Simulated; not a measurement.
Records of electronic-structure calculations.

### LiTiO2 (I4_1/amd) as a reference phase

It takes space group I4_1/amd (No. 141, tetragonal). Conventional cell: a = 4.026 Å, b = 4.026 Å, c = 8.363 Å, α = 90.00°, β = 90.00°, γ = 90.00°. Li has 6 O at 2.01 to 2.09 Å nearest. Nearest to Ti lie 6 O at 2.01 to 2.09 Å. O has 3 Li at 2.01 to 2.09 Å and 3 Ti at 2.01 to 2.09 Å nearest. Farther neighbours and most contacts between anions are not listed.

```
Li Ti O
1.0
    -2.01305    2.01305    4.18166
     2.01305   -2.01305    4.18166
     2.01305    2.01305   -4.18166
Li Ti O
2 2 4
Direct
  0.50000 0.50000 0.00000
  0.25000 0.75000 0.50000
  0.00000 0.00000 0.00000
  0.75000 0.25000 0.50000
  0.24975 0.24975 0.00000
  0.50025 0.00025 0.50000
  0.99975 0.49975 0.50000
  0.75025 0.75025 0.00000
```

- method: plane-wave PAW DFT, PBEsol; relaxation of a reference phase for chemical potentials; PAW set soft_1
- program: unnamed code
- settings: cutoff 420 eV, 13×13×13 k-mesh, smearing width 0.05 eV, PAW set soft 1
- cost: 1 run, 37 s in all on 4 threads of Arm Neoverse V2, shared host (the runs of this entry)
- notes: This run has no spin polarisation, although Ti can carry a moment.
- formation energy from Li (bcc), Ti (hcp) and O (O2 molecule): -2.738 eV/atom
- volume per atom, start and end: 8.61 and 8.47 Å³
- cell vectors at the end, lengths: 5.059, 5.059, 5.059 Å

The cell shrank by 1.6 % in volume. The energy per atom is on the program's own zero and has a meaning only in differences between runs alike.

**KSbO3 (R-3) as a reference phase**

It takes space group R-3 (No. 148, trigonal). Conventional cell: a = 5.415 Å, b = 5.415 Å, c = 18.230 Å, α = 90.00°, β = 90.00°, γ = 120.00°. Nearest to K lie 6 O at 2.58 to 2.88 Å. Nearest to Sb lie 6 O at 2.01 to 2.03 Å. O has 2 Sb at 2.01 to 2.03 Å and 2 K at 2.58 to 2.88 Å nearest. Farther neighbours and most contacts between anions are not listed.

* method: plane-wave PAW DFT, PBEsol; relaxation of a reference phase for chemical potentials; PAW set soft_1
* program: unnamed code
* settings: cutoff 420 eV, 6×6×6 k-mesh, smearing width 0.01 eV, PAW set soft 1
* cost: 1 run, 19 s in all on 4 threads of Arm Neoverse V2, shared host (the runs of this entry)
* formation energy from K (bcc), Sb (A7 rhombohedral) and O (O2 molecule): -1.668 eV/atom
* volume per atom, start and end: 15.36 and 15.43 Å³
* cell vectors at the end, lengths: 6.834, 6.834, 6.834 Å

The cell grew by 0.4 % in volume. From the first step to the last the energy fell by 0.015 eV, across changes of basis, and the largest move was 0.026 Å (K2 and 1 other atom alike).

## CaLa2S4 (I-42d): relaxation for a chemical potential

The structure is tetragonal, space group I-42d (No. 122). The conventional cell has a = 8.547 Å, b = 8.547 Å, c = 8.593 Å, α = 90.00°, β = 90.00°, γ = 90.00°. Ca has 8 S at 2.86 to 3.06 Å nearest. Nearest to La lie 8 S at 2.88 to 3.09 Å. Nearest to S lie 2 Ca at 2.86 to 3.06 Å and 4 La at 2.88 to 3.09 Å. Farther neighbours and most contacts between anions are not listed.

| Property | Result |
| --- | --- |
| method | plane-wave PAW DFT, PBEsol; relaxation of a reference phase for chemical potentials; PAW set soft_1 |
| program | unnamed code |
| settings | cutoff 420 eV, 5×5×5 k-mesh, smearing width 0.01 eV, PAW set soft 1 |
| cost | 1 run, 65 s in all on 4 threads of Arm Neoverse V2, shared host (the runs of this entry) |
| formation energy from Ca (fcc), La (dhcp) and S (Pnnm) | -2.245 eV/atom |
| volume per atom, start and end | 23.53 and 22.42 Å³ |
| cell vectors at the end, lengths | 7.415, 7.415, 7.415 Å |

The cell shrank by 4.7 % in volume. First to last step the energy falls by 0.164 eV, across changes of basis; the largest move, 0.048 Å, is that of S14 and 7 other atoms alike.

[Logs are printed without paths, hosts, clocks, repeated set-up lines and the standing remarks that a program may print on its own settings, such as how far it seeks lower states.]

[Hosts, paths, dates, database ids (printed as entryN), source tags and the programs' standing remarks are cut or masked in the printed files.]
